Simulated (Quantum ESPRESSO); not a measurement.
# Phonon transport in ZnSe (F-43m) with pw.x and phono3py, part 2 of 5

Aim: the lattice thermal conductivity of ZnSe, from forces on displaced supercells.

What experiment has found for this phase:
- thermal conductivity 19 W/m/K near room temperature (given in “Combining the AFLOW GIBBS and Elastic Libraries to efficiently and robustly screen thermo-mechanical properties of solids”, 2017, arXiv:1611.05714)

Quantum ESPRESSO 7.5; DFT LDA, scalar-relativistic, plane waves, GBRV ultrasoft pseudopotentials.

So far. Step 2 (Probe on a coarse mesh): The start is under -3.3 GPa at this level and looks like an insulator or semiconductor on this mesh.

**3. Relaxation**

Phonons are second derivatives about a minimum, so cell and atoms are relaxed first, inside the symmetry of the start.

Input file relax.in:

```
&CONTROL
  calculation   = 'vc-relax'
  prefix        = 'x'
  outdir        = './tmp'
  pseudo_dir    = './pseudo'
  tprnfor       = .true.
  tstress       = .true.
  forc_conv_thr = 2.0d-05
  etot_conv_thr = 1.0d-07
  nstep         = 40
/
&SYSTEM
  ibrav       = 0
  nat         = 2
  ntyp        = 2
  ecutwfc     = 45.0
  ecutrho     = 270.0
  occupations = 'fixed'
  nbnd        = 15
/
&ELECTRONS
  conv_thr         = 1.0d-11
  mixing_beta      = 0.7
  electron_maxstep = 100
/
&IONS
/
&CELL
  press_conv_thr = 0.1
/
ATOMIC_SPECIES
 Zn     65.3800  Zn.upf
 Se     78.9710  Se.upf
CELL_PARAMETERS angstrom
     0.000000000    2.833800000    2.833800000
     2.833800000    0.000000000    2.833800000
     2.833800000    2.833800000    0.000000000
ATOMIC_POSITIONS crystal
 Zn     0.000000000   0.000000000   0.000000000
 Se     0.250000000   0.250000000   0.250000000
K_POINTS automatic
 8 8 8 0 0 0
```

Command:

```console
> OMP_NUM_THREADS=1 mpirun -n 8 pw.x -nk 8 -in relax.in > relax.out
```

The log of the run:

```text
[banner, memory and clock lines left out]
Program PWSCF v.7.5

     Message from routine setup:
     using ibrav=0 with symmetry is DISCOURAGED, use correct ibrav instead

     G-vector sticks info

     bravais-lattice index     =            0
     lattice parameter (alat)  =       7.5733  a.u.
     unit-cell volume          =     307.1384 (a.u.)^3
     number of atoms/cell      =            2
     number of atomic types    =            2
     number of electrons       =        26.00
     number of Kohn-Sham states=           15
     kinetic-energy cutoff     =      45.0000  Ry
     charge density cutoff     =     270.0000  Ry
     scf convergence threshold =      1.0E-11
     mixing beta               =       0.7000
     number of iterations used =            8  plain     mixing
     energy convergence thresh.=      1.0E-07
     force convergence thresh. =      2.0E-05
     press convergence thresh. =      1.0E-01
     Exchange-correlation= SLA  PZ   NOGX NOGC
                           (   1   1   0   0   0   0   0)
     nstep                     =           40

     celldm(1)=   7.573263  celldm(2)=   0.000000  celldm(3)=   0.000000
     celldm(4)=   0.000000  celldm(5)=   0.000000  celldm(6)=   0.000000

     crystal axes: (cart. coord. in units of alat)
               a(1) = (   0.000000   0.707107   0.707107 )
               a(2) = (   0.707107   0.000000   0.707107 )
               a(3) = (   0.707107   0.707107   0.000000 )

     reciprocal axes: (cart. coord. in units 2 pi/alat)
               b(1) = ( -0.707107  0.707107  0.707107 )
               b(2) = (  0.707107 -0.707107  0.707107 )
               b(3) = (  0.707107  0.707107 -0.707107 )

     PseudoPot. # 1 for Zn read from file:
     ./pseudo/Zn.upf
     Pseudo is Ultrasoft, Zval = 20.0
     Using radial grid of  943 points,  6 beta functions with:
                l(1) =   0
                l(2) =   0
                l(3) =   1
                l(4) =   1
                l(5) =   2
                l(6) =   2
     Q(r) pseudized with  8 coefficients,  rinner =    1.100   1.100   1.100
                                                       1.100   1.100

     PseudoPot. # 2 for Se read from file:
     ./pseudo/Se.upf
     Pseudo is Ultrasoft + core correction, Zval =  6.0
     Using radial grid of  877 points,  6 beta functions with:
                l(1) =   0
                l(2) =   0
                l(3) =   1
                l(4) =   1
                l(5) =   2
                l(6) =   2
     Q(r) pseudized with  8 coefficients,  rinner =    1.300   1.300   1.300
                                                       1.300   1.300

     atomic species   valence    mass     pseudopotential
     Zn               20.00    65.38000     Zn( 1.00)
     Se                6.00    78.97100     Se( 1.00)

     24 Sym. Ops. (no inversion) found

   Cartesian axes

     site n.     atom                  positions (alat units)
         1        Zn     tau(   1) = (   0.0000000   0.0000000   0.0000000  )
         2        Se     tau(   2) = (   0.3535534   0.3535534   0.3535534  )

     number of k points=    29
                       cart. coord. in units 2pi/alat
        k(    1) = (   0.0000000   0.0000000   0.0000000), wk =   0.0039062
        k(    2) = (   0.0883883   0.0883883  -0.0883883), wk =   0.0312500
        k(    3) = (   0.1767767   0.1767767  -0.1767767), wk =   0.0312500
        k(    4) = (   0.2651650   0.2651650  -0.2651650), wk =   0.0312500
        k(    5) = (  -0.3535534  -0.3535534   0.3535534), wk =   0.0156250
        k(    6) = (   0.1767767   0.0000000   0.0000000), wk =   0.0234375
        k(    7) = (   0.2651650   0.0883883  -0.0883883), wk =   0.0937500
        k(    8) = (   0.3535534   0.1767767  -0.1767767), wk =   0.0937500
        k(    9) = (  -0.2651650  -0.4419417   0.4419417), wk =   0.0937500
        k(   10) = (  -0.1767767  -0.3535534   0.3535534), wk =   0.0937500
        k(   11) = (  -0.0883883  -0.2651650   0.2651650), wk =   0.0937500
        k(   12) = (   0.0000000  -0.1767767   0.1767767), wk =   0.0468750
        k(   13) = (   0.3535534   0.0000000   0.0000000), wk =   0.0234375
        k(   14) = (   0.4419417   0.0883883  -0.0883883), wk =   0.0937500
        k(   15) = (  -0.1767767  -0.5303301   0.5303301), wk =   0.0937500
        k(   16) = (  -0.0883883  -0.4419417   0.4419417), wk =   0.0937500
[...]
Dense  grid:    23049 G-vectors     FFT dimensions: (  40,  40,  40)

     Smooth grid:    12507 G-vectors     FFT dimensions: (  36,  36,  36)

     Initial potential from superposition of free atoms

     starting charge      25.9998, renormalised to      26.0000
     Starting wfcs are   17 randomized atomic wfcs

     per-process dynamical memory:    31.4 Mb

     Self-consistent Calculation

     iteration #  1     ecut=    45.00 Ry     beta= 0.70
     Davidson diagonalization with overlap
     ethr =  1.00E-02,  avg # of iterations =  2.7

     Threshold (ethr) on eigenvalues was too large:
     Diagonalizing with lowered threshold

     Davidson diagonalization with overlap
     ethr =  2.71E-04,  avg # of iterations =  2.3

     total energy              =    -504.49403055 Ry
     estimated scf accuracy    <       0.07054510 Ry

     iteration #  2     ecut=    45.00 Ry     beta= 0.70
     Davidson diagonalization with overlap
     ethr =  2.71E-04,  avg # of iterations =  2.7

     total energy              =    -504.50911241 Ry
     estimated scf accuracy    <       0.06903537 Ry

     iteration #  3     ecut=    45.00 Ry     beta= 0.70
     Davidson diagonalization with overlap
     ethr =  2.66E-04,  avg # of iterations =  2.0

     total energy              =    -504.52419005 Ry
     estimated scf accuracy    <       0.00144029 Ry

     iteration #  4     ecut=    45.00 Ry     beta= 0.70
     Davidson diagonalization with overlap
     ethr =  5.54E-06,  avg # of iterations =  3.2

     total energy              =    -504.52446126 Ry
     estimated scf accuracy    <       0.00008309 Ry

     iteration #  5     ecut=    45.00 Ry     beta= 0.70
     Davidson diagonalization with overlap
     ethr =  3.20E-07,  avg # of iterations =  3.5

     total energy              =    -504.52447667 Ry
     estimated scf accuracy    <       0.00000107 Ry

     iteration #  6     ecut=    45.00 Ry     beta= 0.70
     Davidson diagonalization with overlap
     ethr =  4.13E-09,  avg # of iterations =  7.0

     total energy              =    -504.52448100 Ry
     estimated scf accuracy    <       0.00000003 Ry

     iteration #  7     ecut=    45.00 Ry     beta= 0.70
[...]
atomic species   valence    mass     pseudopotential
     Zn               20.00    65.38000     Zn( 1.00)
     Se                6.00    78.97100     Se( 1.00)

     24 Sym. Ops. (no inversion) found

   Cartesian axes

     site n.     atom                  positions (alat units)
         1        Zn     tau(   1) = (  -0.0000000  -0.0000000  -0.0000000  )
         2        Se     tau(   2) = (   0.3470386   0.3470386   0.3470386  )

     number of k points=    29
                       cart. coord. in units 2pi/alat
[...]
k(   22) = (   0.3601905   0.1800952  -0.0000000), wk =   0.0937500
        k(   23) = (  -0.2701429  -0.4502381   0.6303334), wk =   0.1875000
        k(   24) = (  -0.1800952  -0.3601905   0.5402857), wk =   0.0937500
        k(   25) = (  -0.1800952  -0.5402857   0.7203810), wk =   0.0937500
        k(   26) = (  -0.0900476  -0.4502381   0.6303334), wk =   0.1875000
        k(   27) = (   0.0000000  -0.3601905   0.5402857), wk =   0.0937500
        k(   28) = (  -0.7203810   0.1800952  -0.0000000), wk =   0.0468750
        k(   29) = (  -0.7203810   0.3601905  -0.0000000), wk =   0.0234375

     Dense  grid:    21883 G-vectors     FFT dimensions: (  40,  40,  40)

     Smooth grid:    11791 G-vectors     FFT dimensions: (  32,  32,  32)

     Initial potential from superposition of free atoms

     starting charge      25.9998, renormalised to      26.0000
     Starting wfcs are   17 randomized atomic wfcs

     per-process dynamical memory:    35.4 Mb

     Self-consistent Calculation

[...]
total energy              =    -504.52620987 Ry
[...]
iteration #  5     ecut=    45.00 Ry     beta= 0.70
     Davidson diagonalization with overlap
     ethr =  3.03E-07,  avg # of iterations =  2.0

     total energy              =    -504.52621827 Ry
     estimated scf accuracy    <       0.00000068 Ry

     iteration #  6     ecut=    45.00 Ry     beta= 0.70
     Davidson diagonalization with overlap
     ethr =  2.60E-09,  avg # of iterations =  4.2

     total energy              =    -504.52621884 Ry
     estimated scf accuracy    <       0.00000007 Ry

     iteration #  7     ecut=    45.00 Ry     beta= 0.70
     Davidson diagonalization with overlap
     ethr =  2.86E-10,  avg # of iterations =  5.0

     total energy              =    -504.52621889 Ry
     estimated scf accuracy    <       0.00000003 Ry

     iteration #  8     ecut=    45.00 Ry     beta= 0.70
     Davidson diagonalization with overlap
     ethr =  1.07E-10,  avg # of iterations =  2.3

     total energy              =    -504.52621890 Ry
     estimated scf accuracy    <          2.1E-10 Ry

     iteration #  9     ecut=    45.00 Ry     beta= 0.70
     Davidson diagonalization with overlap
     ethr =  8.04E-13,  avg # of iterations =  6.7

     total energy              =    -504.52621890 Ry
     estimated scf accuracy    <          1.4E-10 Ry

     iteration # 10     ecut=    45.00 Ry     beta= 0.70
     Davidson diagonalization with overlap
     ethr =  5.56E-13,  avg # of iterations =  2.3

     total energy              =    -504.52621890 Ry
     estimated scf accuracy    <          6.2E-13 Ry

     iteration # 11     ecut=    45.00 Ry     beta= 0.70
     Davidson diagonalization with overlap
     ethr =  1.00E-13,  avg # of iterations =  1.8

     total energy              =    -504.52621890 Ry
     estimated scf accuracy    <          1.0E-13 Ry

     iteration # 12     ecut=    45.00 Ry     beta= 0.70
     Davidson diagonalization with overlap
     ethr =  1.00E-13,  avg # of iterations =  1.0

     End of self-consistent calculation

          k = 0.0000 0.0000 0.0000 (  1459 PWs)   bands (ev):

[...]
k = 0.0900 0.0900-0.0900 (  1456 PWs)   bands (ev):

[...]
k = 0.1801 0.1801-0.1801 (  1468 PWs)   bands (ev):

[...]
k = 0.2701 0.2701-0.2701 (  1471 PWs)   bands (ev):

[...]
k = 0.1801 0.0000 0.0000 (  1459 PWs)   bands (ev):

[...]
k = 0.2701 0.0900-0.0900 (  1471 PWs)   bands (ev):

[...]
k = 0.3602 0.1801-0.1801 (  1476 PWs)   bands (ev):

[...]
k = 0.0000-0.1801 0.1801 (  1464 PWs)   bands (ev):

[...]
k = 0.3602 0.0000 0.0000 (  1475 PWs)   bands (ev):

[...]
k = 0.4502 0.0900-0.0900 (  1481 PWs)   bands (ev):

[...]
k =-0.1801-0.5403 0.5403 (  1478 PWs)   bands (ev):

[...]
k =-0.0900-0.4502 0.4502 (  1490 PWs)   bands (ev):

[...]
k = 0.0000-0.3602 0.3602 (  1478 PWs)   bands (ev):

[...]
k = 0.5403 0.0000-0.0000 (  1479 PWs)   bands (ev):

[...]
k =-0.0900-0.6303 0.6303 (  1483 PWs)   bands (ev):

[...]
k =-0.0000-0.5403 0.5403 (  1480 PWs)   bands (ev):

[...]
k =-0.7204 0.0000 0.0000 (  1476 PWs)   bands (ev):

[...]
k = 0.3602 0.1801-0.0000 (  1476 PWs)   bands (ev):

  -117.8140 -72.4451 -72.4451 -72.4450  -6.2672  -0.0464   0.0355   0.0613
     0.3197   0.3663   3.1856   4.8628   5.7661  11.0112  11.5116

          k =-0.2701-0.4502 0.6303 (  1483 PWs)   bands (ev):

  -117.8140 -72.4452 -72.4451 -72.4450  -5.9875   0.0224   0.0617   0.1941
     0.3504   0.4047   2.1392   4.2825   5.3669  11.0722  12.2177

          k =-0.1801-0.3602 0.5403 (  1494 PWs)   bands (ev):

  -117.8140 -72.4453 -72.4452 -72.4451  -5.8620   0.0333   0.0790   0.2953
     0.3449   0.5739   1.5088   4.1434   5.1673  11.0363  12.1554

          k =-0.1801-0.5403 0.7204 (  1485 PWs)   bands (ev):

  -117.8140 -72.4452 -72.4451 -72.4451  -5.8781  -0.0221   0.1192   0.1844
     0.3718   0.4342   2.2129   4.1829   4.6736  10.7347  11.1976

          k =-0.0900-0.4502 0.6303 (  1487 PWs)   bands (ev):

  -117.8140 -72.4452 -72.4452 -72.4451  -5.7506   0.0258   0.1353   0.2581
     0.3472   0.6146   1.7723   3.6120   4.5068  11.0372  12.4116

          k = 0.0000-0.3602 0.5403 (  1482 PWs)   bands (ev):

  -117.8140 -72.4452 -72.4451 -72.4451  -5.7992   0.0412   0.1054   0.2858
     0.3311   0.5583   1.8649   3.4908   4.8437  11.3988  12.7809

          k =-0.7204 0.1801-0.0000 (  1490 PWs)   bands (ev):

  -117.8140 -72.4453 -72.4451 -72.4451  -5.7035  -0.0170   0.1776   0.2257
     0.3716   0.6114   1.7347   4.0549   4.0828  10.4363  11.0140

          k =-0.7204 0.3602-0.0000 (  1480 PWs)   bands (ev):

  -117.8140 -72.4452 -72.4452 -72.4451  -5.7005   0.0425   0.1547   0.2943
     0.3030   0.6843   1.7595   3.7557   3.8194  12.1434  12.4944

     highest occupied, lowest unoccupied level (ev):     6.7970    8.0479

!    total energy              =    -504.52621890 Ry
     estimated scf accuracy    <          2.0E-14 Ry

     The total energy is the sum of the following terms:
     one-electron contribution =    -463.36254468 Ry
     hartree contribution      =     238.19490889 Ry
     xc contribution           =     -70.90296052 Ry
     ewald contribution        =    -208.45562259 Ry

     convergence has been achieved in  12 iterations

     Forces acting on atoms (cartesian axes, Ry/au):

     atom    1 type  1   force =     0.00000000    0.00000000    0.00000000
     atom    2 type  2   force =     0.00000000   -0.00000000    0.00000000

     Total force =     0.000000     Total SCF correction =     0.000000

     Computing stress (Cartesian axis) and pressure

          total   stress  (Ry/bohr**3)                   (kbar)     P=        0.51
   0.00000346  -0.00000000   0.00000000            0.51       -0.00        0.00
  -0.00000000   0.00000346   0.00000000           -0.00        0.51        0.00
  -0.00000000   0.00000000   0.00000346           -0.00        0.00        0.51

     XML data file, charge density, pseudopotentials, collected wavefunctions
```

The job ended after 36 s (8 MPI ranks of Arm Neoverse N1, shared host).

The steps of the relaxation:

```
step  energy less that of the first step (eV)  largest force (eV/Å)  volume (Å³)
   1                                   0.0000                0.0000        45.51
   2                                  -0.0153                0.0000        44.70
   3                                  -0.0275                0.0000        43.49
   4                                  -0.0285                0.0000        43.01
   5                                  -0.0285                0.0000        43.04
   6                                  -0.0285                0.0000        43.04
   7                                  -0.0236                0.0000        43.04
```

```
conventional cell, symmetrised  before  after  change
                         a (Å)   5.668  5.563  -1.8 %
                         b (Å)   5.668  5.563  -1.8 %
                         c (Å)   5.668  5.563  -1.8 %
              volume (Å³/atom)   22.76  21.52  -5.4 %
```

The relaxed structure:

```
CELL_PARAMETERS angstrom
0.00000 2.78158 2.78158
2.78158 0.00000 2.78158
2.78158 2.78158 0.00000
ATOMIC_POSITIONS crystal
Zn 0.00000 0.00000 0.00000
Se 0.25000 0.25000 0.25000
```

This step gave:

```yaml
volume_per_atom: 21.52 Å³
pressure: 0.05100 GPa
gap_on_the_k_mesh: 1.251 eV
```

After the last step pw.x solved the final cell once more on a basis chosen for it, which moves the energy without moving the atoms.

[end of part 2 of 5]

[Logs are printed without paths, hosts, clocks, repeated set-up lines and the standing remarks that a program may print on its own settings, such as how far it seeks lower states.]

[Hosts, paths, dates, database ids (printed as entryN), source tags and the programs' standing remarks are cut or masked in the printed files.]

[A step with changed settings may run another functional than the one named; its input shows which.]

[Pressures of single members of a volume series are the stress at the run's cutoff; with an incomplete basis they can lie off −dE/dV of the same runs, and they are not shown converged.]
